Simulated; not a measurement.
# The (100) face of rock-salt YN (8-atom slab): surface electronic structure

Wanted: the bands by layer, the work function or ionisation potential, and valence spectra of the (100) face of rock-salt YN (8-atom slab).

Program: an electronic-structure code. Level of theory: DFT, PBE, plane-wave PAW, default files, scalar-relativistic, in the first sound run; inputs show where later runs differ. Results are calculated unless marked as measured.

## (1) Starting point

Symmetry: Fm-3m, No. 225, cubic system. The conventional cell has a = 4.877 Å, b = 4.877 Å, c = 4.877 Å, α = 90.00°, β = 90.00°, γ = 90.00°. Nearest to Y lie 6 N at 2.44 Å. Nearest to N lie 6 Y at 2.44 Å. Farther neighbours and most contacts between anions are not listed.

## (2) The crystal that the slab is cut from

The crystal itself, as given and without relaxation, is the reference for what the surface changes.

Contents of input.yaml:

```yaml
crystal:
  lattice:
    - [0.0, 2.4385, 2.4385]
    - [2.4385, 0.0, 2.4385]
    - [2.4385, 2.4385, 0.0]
  atoms:
    - { symbol: "Y", position: [0.0, 0.0, 0.0] }
    - { symbol: "N", position: [0.5, 0.5, 0.5] }
kpoints:
  mp_grid: { grid: [10, 10, 10] }
scf:
  occupations: { method: fermi_dirac, width: 0.02 }
  n_extra_bands: 12
hamiltonian:
  xc: pbe
  pseudopotentials: { kind: paw }
output:
  forces: true
  stress: true
  efg: { contact_densities: true }
  dos:
    projected: true
    de: 0.05
    e_range: [-30, 12]
    nscf_kmesh: { grid: [14, 14, 14] }
```

Launch:

```bash
$ dft run input.yaml --threads 4 --pin off --max-ram 8192MiB --backend cpu --events-out ev --progress --plain --runs-dir out
```

Numbers of over 12 decimals in the logs are rounded to 6 here.

The log of the run:

```text
scf.n_extra_bands = 12 over 8 filled bands (N_el = 16.0): the run solves 20 bands
Y: output.efg is read without spin–orbit coupling, which moves field gradients at and beside such atoms by some per cent and up to a factor of two; PAW files take it under magnetization.noncollinear and magnetization.spin_orbit
Engine: dft, aarch64-unknown-linux-gnu
Pseudopotentials: kind: paw
Pseudopotential: Y, paw, valence charge 11, recommended cutoff 420 eV (normal), Y.paw
Pseudopotential: N, paw, valence charge 5, recommended cutoff 420 eV (normal), N.paw
Functional definition: PBE
  parameter kappa = 0.804
  parameter beta = 0.066725
  exchange = pbe_x(kappa = kappa, mu = beta*pi^2/3)
  correlation = pbe_c(beta = beta)
Crystal: 2 atoms, lattice volume = 29.000 Å³
Basis set: ecut = 420 eV, 537 PW (Γ), exchange–correlation on 48×48×48 points (8 copies of the dense FFT grid, shifted against one another)
Bands: 20, of which v1, the nominal top of the filled ones, is band 8 counted from 1 (7 counted from 0)
Symmetry: 48 space group operations
Space group: Fm-3m (ITA 225), of the structure as read, at distance tolerance 3.1e-5 Å
k-points: 47 of 1000
Non-local potential: Y, projectors of the file, l = 0: 3, l = 1: 2, l = 2: 2, l = 3: 1
Non-local potential: N, projectors of the file, l = 0: 2, l = 1: 2, l = 2: 1
PAW form: soft (Blöchl's): semilocal exchange-correlation on the pseudo side does not see the compensation charge
PAW one-centre angular grid: Y, 590 points (default); XC on 64 Gauss nodes
PAW one-centre angular grid: N, 110 points (default); XC on 64 Gauss nodes
Initial density: superposition of atomic densities (neutral atoms: chi_scale 0, normalization atom), corrected by the library's trained network
Initial wavefunctions: pseudopotential atomic-orbital guess
Functional: x = pbe(κ = 0.804, μ = 0.219515), c = pbe(β = 0.066725)
SCF iter   1: F=—  HF=-4236.076140 eV  |F-HF|=—  |Δ(HF+E_count)|=         —  Δρ=4.04e-4  dr2=2.81e-5  ethr=1.77e-3  ⟨swp⟩=5.7  Hψ=4422  notcnv=0  defer=80
preconditioner: auto → none  [insulator: Δε(μ)=0.180 eV  Ē_g=24.021 eV  σ=0.020 eV  W_gap=0.98  n_scr=8 (ndim 8)  ℏωp=25.8 eV  f_vac=0.000  D(μ)=0.01/eV (n_scr^D=0)  ε∞_Penn≈2.2]
SCF iter   2: F=—  HF=-4236.075777 eV  |F-HF|=—  |Δ(HF+E_count)|=   3.63e-4  Δρ=2.00e-4  dr2=3.38e-6  ethr=1.76e-7  ⟨swp⟩=3.0  Hψ=1965  notcnv=0  defer=173
SCF iter   3: F=—  HF=-4236.075791 eV  |F-HF|=—  |Δ(HF+E_count)|=   1.43e-5  Δρ=8.62e-5  dr2=5.40e-7  ethr=2.12e-8  ⟨swp⟩=2.0  Hψ=1092  notcnv=0  defer=173
iter 4 did not close the SCF: its close was put off for the readings that it lacked (scf_convergence_deferred on its scf_iter line)
SCF iter   4: F=-4236.075795 eV  HF=-4236.075795 eV  |F-HF|=3.93e-8  |Δ(HF+E_count)|=   3.88e-6  Δρ=1.26e-5  dr2=2.43e-8  ethr=3.37e-9  ⟨swp⟩=2.0  Hψ=1092  notcnv=0  defer=173
iter 5 did not close the SCF: its close was put off for the readings that it lacked (scf_convergence_deferred on its scf_iter line)
SCF iter   5: F=-4236.075795 eV  HF=-4236.075795 eV  |F-HF|=1.25e-9  |Δ(HF+E_count)|=   5.32e-8  Δρ=2.48e-6  dr2=1.91e-9  ethr=1.52e-10  ⟨swp⟩=2.7  Hψ=1032  notcnv=0  defer=173
SCF iter   6: F=-4236.075795 eV  HF=-4236.075795 eV  |F-HF|=8.28e-11  |Δ(HF+E_count)|=  8.19e-12  Δρ=5.98e-7  dr2=9.66e-11  ethr=1.19e-11  ⟨swp⟩=5.9  Hψ=3569  notcnv=0
SCF 1 converged in 6 iterations: F = -4236.075795 eV  dr2 = 9.66e-11
  greatest PAW one-centre occupation: 0.993 electrons in one spin orbital (limit 2), on the Y atom at site 0 (counted from 0), in its partial waves of l = 0
NSCF: frozen V_eff on 104 k-points
SCF converged after 6 iterations
Free energy (F): -4236.075795 eV
Harris-Foulkes:  -4236.075795 eV  (|F-HF|=8.28e-11)
Internal energy: -4236.075780 eV  (E = F + TS)
E sigma→0 (E₀):  -4236.075788 eV
Entropy (-TS):   -0.000015 eV (-0.007 meV/atom)
Fermi energy:    12.162187 eV
--- Per-component energies (eV) ---
  E_band       = -48.135087
  E_kinetic    = 437.852390
  E_local      = -600.767883  (includes V_loc(G=0)·N_el)
  E_nonlocal   = 94.798528
  E_hartree    = 185.232229
  E_xc         = -235.848481
  E_vxc        = -278.676880  (∫ρ·V_xc dr)
  E_paw        = -2952.172358  (= ΣΔE_a)
  E_vpaw       = -71.805887  (= ΣTr[D̂ρ^β])
  E_aug_tail   = 0.000095  (compensation charges beyond the density's cutoff)
  E_ewald      = -1165.170300
  E_smearing   = -0.000015  (= −TS)
  E_closure    = 0.000000  (closes the sum)
  Σ components = -4236.075795   (vs F -4236.075795, Δ=0.00e0)
--- Forces (eV/Å), atoms counted from 1 ---
  atom   1  Y     -0.00000000     0.00000000    -0.00000000
  atom   2  N      0.00000000    -0.00000000     0.00000000
  max |Σ_I F_I| component: 1.45e-29 eV/Å
--- Stress (GPa, compression-positive) ---
        2.943458      -0.000000       0.000000
       -0.000000       2.943458       0.000000
       -0.000000      -0.000000       2.943458
  P = ⅓ Tr σ = 2.9435 GPa (29.435 kbar)
--- PAW observables at the nuclei: V_zz in 10²¹ V/m², potentials from the cell's mean, atoms counted from 1 ---
  atom   1  Y  V_zz =    -0.000000   η = 0.0000   by run symmetry: forbidden
            electrostatic potential = -5719.645008 V   contact ρ = 443892.047341 e/Å³
  atom   2  N  V_zz =    -0.000000   η = 0.0000   by run symmetry: forbidden
            electrostatic potential = -520.840253 V   contact ρ = 1415.521974 e/Å³
--- Band table (eV; the first three rows and the last of 47) ---
  k-point 0: bands = [... 4 lower, -0.8346, 12.0727, 12.0727, 12.0727, 15.2289, 15.2289, 15.2289, 16.3111, ... 8 higher]
  k-point 1: bands = [... 4 lower, -0.6590, 11.4487, 11.7295, 11.7295, 15.3071, 15.4764, 15.4764, 16.8866, ... 8 higher]
  k-point 2: bands = [... 4 lower, -0.2119, 10.2437, 11.0351, 11.0351, 15.5335, 16.1337, 16.1337, 18.0967, ... 8 higher]
  k-point 46: bands = [... 4 lower, 0.0261, 10.0598, 10.5089, 10.6250, 15.1104, 17.1104, 19.4226, 20.0619, ... 8 higher]
```

The job ended after 1.4 s (4 threads of Arm Neoverse V2, shared host; peak memory 0.34 GiB).

Reading the cycles: dr2 is the Hartree energy of the density residual (eV), the measure of convergence; HF is the Harris–Foulkes estimate of the energy, which meets the free energy F at convergence.

This step gave:

- free energy: -4236.0758 eV
- Fermi energy: 12.16 eV
- symmetry operations: 48
- pressure: 2.943 GPa
- gap on the k-mesh: 0.1790 eV
- zero of energy: valence-band maximum
- share of occupied states in no projected shell: 0.0034 of the occupied states in the window

Maxima picked by a test of local sharpness, so broad peaks and shoulders can be missing; peaks within 0.45 eV of a curve's cut are left out. Valence peaks, by row:

```
photon energy (eV)  binding energy (eV)  height (% of the maximum within 13 eV)  main shell  its share (%)
              21.2                 1.66                                     100        N 2p           67.1
                60                20.81                                   23.58        Y 4p          91.83
                60                11.81                                   20.66        N 2s          95.37
                60                 1.66                                     100        N 2p          96.94
              1487                20.81                                   753.2        Y 4p          99.35
              1487                11.86                                     100        N 2s          75.93
              1487                 1.66                                   83.52        Y 4d          76.49
              5415                20.81                                    1259        Y 4p          99.63
              5415                11.86                                     100        N 2s          70.46
              5415                 2.81                                   31.95        Y 5s          42.39
              5415                 1.71                                   44.36        Y 4d          65.46
```

The spectra weight each projected shell by its atomic cross section (Dirac–Hartree–Slater) and angular factor, for unpolarised light with the analyser at 54.7° from the beam. Broadening, on top of any smearing of the DOS itself: a Gaussian of 0.3 eV and a Lorentzian of 0.2 eV plus 0.08 times the binding energy (full widths), Fermi edge at 300 K. Curves are cut 10 eV under the photon energy, above any shell that the free atom's threshold puts out of reach, or at the lower edge of the window: 10.7 eV at 21.2 eV, 23.1 eV at 60 eV, 23.1 eV at 1486.7 eV and 23.1 eV at 5414.7 eV. Dipole terms alone, which is rough above 3 keV; no background, satellites or final-state effects.

Share of each shell in the spectrum's area (%), by photon energy:

```
shell  21.2 eV  60 eV  1486.7 eV  5414.7 eV
 Y 4p      0.0   22.1       86.2       93.0
 Y 4d     32.9    1.8        5.6        1.6
 N 2s      0.0   15.0        6.5        3.9
 N 2p     66.9   60.9        0.9        0.1
```

Cross sections used, in Mb an electron:

```
shell  21.2 eV  60 eV  1486.7 eV  5414.7 eV
 Y 4p        -   0.17     0.0021     8.9e-5
 Y 4d      4.2  0.040     4.0e-4     4.7e-6
 N 2s        -   0.42     5.8e-4     1.4e-5
 N 2p      3.1   0.61     2.8e-5     1.8e-7
```

## (3) Relaxing the atoms

System of this step: YN. The cell holds 8 atoms: 4 Y and 4 N. Its edges and angles: a = 3.449 Å, b = 4.877 Å, c = 21.316 Å, α = 90.0°, β = 90.0°, γ = 135.0°. It derives from YN. How the cell was made: stoichiometric; both faces alike. Regions: L1, 2 atoms (1 Y and 1 N); L2, 2 atoms (1 N and 1 Y); L3, 2 atoms (1 N and 1 Y); rest, 2 atoms (1 N and 1 Y). Vacuum lies along c.

Levels and vacuum steps follow bond lengths, so the atoms are relaxed first. 4 atoms are held to stand for the bulk.

Contents of input.yaml:

```yaml
crystal:
  lattice:
    - [3.4485597718, 0.0, 0.0]
    - [-3.4485597718, 3.4485597718, 0.0]
    - [0.0, 0.0, 21.3155]
  atoms:
    - { symbol: "Y", position: [1.0, 1.0, 0.671600479] }
    - { symbol: "N", position: [1.0, 0.5, 0.671600479] }
    - { symbol: "N", position: [1.0, 1.0, 0.55720016] }
    - { symbol: "Y", position: [1.0, 0.5, 0.55720016] }
    - { symbol: "N", position: [1.0, 0.5, 0.44279984] }
    - { symbol: "Y", position: [1.0, 1.0, 0.44279984] }
    - { symbol: "N", position: [1.0, 1.0, 0.328399521] }
    - { symbol: "Y", position: [1.0, 0.5, 0.328399521] }
kpoints:
  mp_grid: { grid: [8, 8, 1] }
scf:
  occupations: { method: fermi_dirac, width: 0.02 }
  n_extra_bands: 8
hamiltonian:
  xc: pbe
  pseudopotentials: { kind: paw }
output:
  forces: true
  write_potential: true
  volumetric_format: []
relax:
  f_tol: 0.03
  max_steps: 45
  constraints: [{ sites: [2, 3, 4, 5] }]
```

The log of the run:

```text
[...]
Crystal: 8 atoms, lattice volume = 253.496 Å³
Basis set: ecut = 420 eV, 4915 PW (Γ), exchange–correlation on 48×72×288 points (8 copies of the dense FFT grid, shifted against one another)
Bands: 40, of which v1, the nominal top of the filled ones, is band 32 counted from 1 (31 counted from 0)
Symmetry: 16 space group operations
[...]
k-points: 15 of 64
[...]
SCF iter   1: F=—  HF=-16942.833838 eV  |F-HF|=—  |Δ(HF+E_count)|=         —  Δρ=1.71e-3  dr2=9.74e-2  ethr=1.77e-3  ⟨swp⟩=12.7  Hψ=3332  notcnv=0  defer=1
[...]
SCF iter   6: F=-16942.821794 eV  HF=-16942.821793 eV  |F-HF|=1.36e-6  |Δ(HF+E_count)|=   7.04e-6  Δρ=4.86e-5  dr2=4.58e-6  ethr=3.52e-8  ⟨swp⟩=11.1  Hψ=5445  notcnv=0
SCF 1 converged in 6 iterations: F = -16942.821794 eV  dr2 = 4.58e-6
[...]
relax step   1: F+E_penalty+E_count = -16942.82179410 eV  Δ(F+E_penalty+E_count) = +0.000e0 eV  max|allowed force component| = 4.604e-1 eV/Å  Δτ_max = 0.0000 Å  (6 SCF iters, dr2 threshold 2.25e-5 eV, accepted)
[...]
iter 1 solved again at ethr=8.99e-4 eV; its pass at ethr=3.10e-3 eV (dr2=5.75e-1 eV) is discarded
[...]
SCF iter   7: F=-16942.838082 eV  HF=-16942.838080 eV  |F-HF|=1.42e-6  |Δ(HF+E_count)|=   4.45e-6  Δρ=4.96e-5  dr2=5.84e-6  ethr=2.07e-8  ⟨swp⟩=9.7  Hψ=5094  notcnv=0
SCF 2 converged in 7 iterations: F = -16942.838082 eV  dr2 = 5.84e-6
relax step   2: F+E_penalty+E_count = -16942.83808163 eV  Δ(F+E_penalty+E_count) = -1.629e-2 eV  max|allowed force component| = 4.859e-1 eV/Å  Δτ_max = 0.1196 Å  (7 SCF iters, dr2 threshold 1.32e-5 eV, accepted)
SCF iter   1: F=—  HF=-16942.870922 eV  |F-HF|=—  |Δ(HF+E_count)|=         —  Δρ=1.93e-3  dr2=5.96e-2  ethr=9.65e-4  ⟨swp⟩=3.1  Hψ=1045  notcnv=0  defer=51
[...]
SCF iter   5: F=-16942.860815 eV  HF=-16942.860814 eV  |F-HF|=1.25e-6  |Δ(HF+E_count)|=   2.61e-5  Δρ=8.35e-5  dr2=8.55e-6  ethr=2.31e-8  ⟨swp⟩=10.1  Hψ=5303  notcnv=0
SCF 3 converged in 5 iterations: F = -16942.860815 eV  dr2 = 8.55e-6
relax step   3: F+E_penalty+E_count = -16942.86081513 eV  Δ(F+E_penalty+E_count) = -2.273e-2 eV  max|allowed force component| = 1.063e-1 eV/Å  Δτ_max = 0.0307 Å  (5 SCF iters, dr2 threshold 1.48e-5 eV, accepted)
SCF iter   1: F=—  HF=-16942.862290 eV  |F-HF|=—  |Δ(HF+E_count)|=         —  Δρ=6.50e-4  dr2=1.77e-3  ethr=1.01e-4  ⟨swp⟩=2.7  Hψ=997  notcnv=0  defer=51
[...]
SCF iter   7: F=-16942.861901 eV  HF=-16942.861901 eV  |F-HF|=2.72e-8  |Δ(HF+E_count)|=   1.12e-7  Δρ=4.65e-6  dr2=6.56e-8  ethr=1.56e-10  ⟨swp⟩=9.9  Hψ=4190  notcnv=0
SCF 4 converged in 7 iterations: F = -16942.861901 eV  dr2 = 6.56e-8
relax step   4: F+E_penalty+E_count = -16942.86190124 eV  Δ(F+E_penalty+E_count) = -1.086e-3 eV  max|allowed force component| = 2.771e-3 eV/Å  Δτ_max = 0.0118 Å  (7 SCF iters, accepted)
NSCF: frozen V_eff on 15 k-points
the band table was solved once a step of the walk had ended and its energy, with any forces and stress, was formed, with the checks that follow a solve (3378 applications of the Hamiltonian). They found nothing against the state; the energy, forces and stress were not computed again (output.eigenvalues in the input reference)
WARN: The output density's exchange-correlation potential varies sharply where the density is thin. Do not read a vacuum level from v_tot or v_xc, or from such a field of the output density. On a cell that repeats whose density bears no net charge and no dipole along the vacuum's axis use v_es (v_loc + v_h of the components); under efield.dipole_correction with no amplitude use v_es + v_field, which holds any externa [...]
SCF converged after 7 iterations
Free energy (F): -16942.861901 eV
[...]
Internal energy: -16942.861891 eV  (E = F + TS)
E sigma→0 (E₀):  -16942.861896 eV
Entropy (-TS):   -0.000010 eV (-0.001 meV/atom)
Fermi energy:    4.037760 eV
[...]
--- Forces (eV/Å), atoms counted from 1 ---
  atom   1  Y      0.00000000     0.00000000    -0.00277079
  atom   2  N      0.00000000     0.00000000    -0.00078570
  atom   3  N      0.00000000     0.00000000     0.34828874
  atom   4  Y      0.00000000     0.00000000    -0.04490694
  atom   5  N      0.00000000    -0.00000000    -0.34828874
  atom   6  Y      0.00000000     0.00000000     0.04490694
  atom   7  N      0.00000000     0.00000000     0.00078570
  atom   8  Y      0.00000000     0.00000000     0.00277079
  max |Σ_I F_I| component: 8.07e-17 eV/Å
--- Band table (eV; the first three rows and the last of 15) ---
  k-point 0: bands = [... 28 lower, 3.7114, 3.7114, 3.8861, 3.8861, 4.1756, 4.7422, 5.4919, 5.6970, ... 4 higher]
  k-point 1: bands = [... 28 lower, 3.1592, 3.1612, 3.3495, 3.4688, 4.9972, 5.4512, 5.6559, 5.9994, ... 4 higher]
  k-point 2: bands = [... 28 lower, 2.4321, 2.6553, 2.7056, 2.7879, 6.1031, 6.2907, 6.4025, 6.7865, ... 4 higher]
  k-point 14: bands = [... 28 lower, 3.3279, 3.3279, 3.3707, 3.3707, 4.8834, 4.8834, 6.2887, 6.2887, ... 4 higher]
--- Relaxed structure (4 steps of the walk, 4 accepted, 0 SCFs on fresh bases) ---
  F+E_penalty+E_count = -16942.86190124 eV   max|allowed force component| = 2.771e-3 eV/Å
  atoms:
    - { symbol: Y, position: [1.0, 1.0, 0.669445] }
    - { symbol: N, position: [1.0, 0.5, 0.667713] }
    - { symbol: N, position: [1.0, 1.0, 0.55720016] }
    - { symbol: Y, position: [1.0, 0.5, 0.55720016] }
    - { symbol: N, position: [1.0, 0.5, 0.44279984] }
    - { symbol: Y, position: [1.0, 1.0, 0.44279984] }
    - { symbol: N, position: [1.0, 1.0, 0.332287] }
    - { symbol: Y, position: [1.0, 0.5, 0.330555] }
```

The job ended after 7 s (4 threads; peak memory 0.66 GiB; 27 s of CPU time).

The steps of the relaxation:

```
step  energy less that of the first step (eV)  largest force component (eV/Å)
   1                                   0.0000                          0.4604
   2                                  -0.0163                          0.4859
   3                                  -0.0390                          0.1063
   4                                  -0.0401                          0.0028
```

Forces are held to the 16 operations that the run works with; a distortion that breaks them can't arise in this run.

The atoms that moved most (Å):

```
atom     dx     dy      dz  length
  N2  0.000  0.000  -0.083   0.083
  N7  0.000  0.000   0.083   0.083
  Y1  0.000  0.000  -0.046   0.046
  Y8  0.000  0.000   0.046   0.046
```

The relaxed structure:

```cif
data_structure
_symmetry_space_group_name_H-M 'P 1'
_symmetry_Int_Tables_number 1
_cell_length_a 3.4486
_cell_length_b 4.8770
_cell_length_c 21.3155
_cell_angle_alpha 90.000
_cell_angle_beta 90.000
_cell_angle_gamma 135.000
_cell_volume 253.50
loop_
_atom_site_label
_atom_site_type_symbol
_atom_site_fract_x
_atom_site_fract_y
_atom_site_fract_z
_atom_site_occupancy
Y1 Y 0.00000 0.00000 0.66944 1
N2 N 0.00000 0.50000 0.66771 1
N3 N 0.00000 0.00000 0.55720 1
Y4 Y 0.00000 0.50000 0.55720 1
N5 N 0.00000 0.50000 0.44280 1
Y6 Y 0.00000 0.00000 0.44280 1
N7 N 0.00000 0.00000 0.33229 1
Y8 Y 0.00000 0.50000 0.33056 1
```

This step gave:

| Item | Value |
| --- | --- |
| free energy | -16942.8619 eV |
| Fermi energy | 4.038 eV |
| symmetry operations | 16 |
| gap on the k-mesh | 0.2895 eV |
| ionisation potential, upper face | 3.153 eV |
| upper vacuum level less the lowest empty level (Kohn–Sham affinity) | 2.863 eV |
| ionisation potential, lower face | 3.153 eV |

The relaxation ends 5.0 meV an atom lower, with a largest force component of 0.0028 eV/Å on the free atoms.

[end of part 1 of 4]

[Logs are printed without paths, hosts, clocks, repeated set-up lines and the standing remarks that a program may print on its own settings, such as how far it seeks lower states.]

[Hosts, paths, dates, database ids (printed as entryN), source tags and the programs' standing remarks are cut or masked in the printed files.]

[Maps of the electrostatic potential energy from the program leave out the sawtooth potential of an applied field or a dipole correction, so their vacuum need not be flat; work functions include it.]
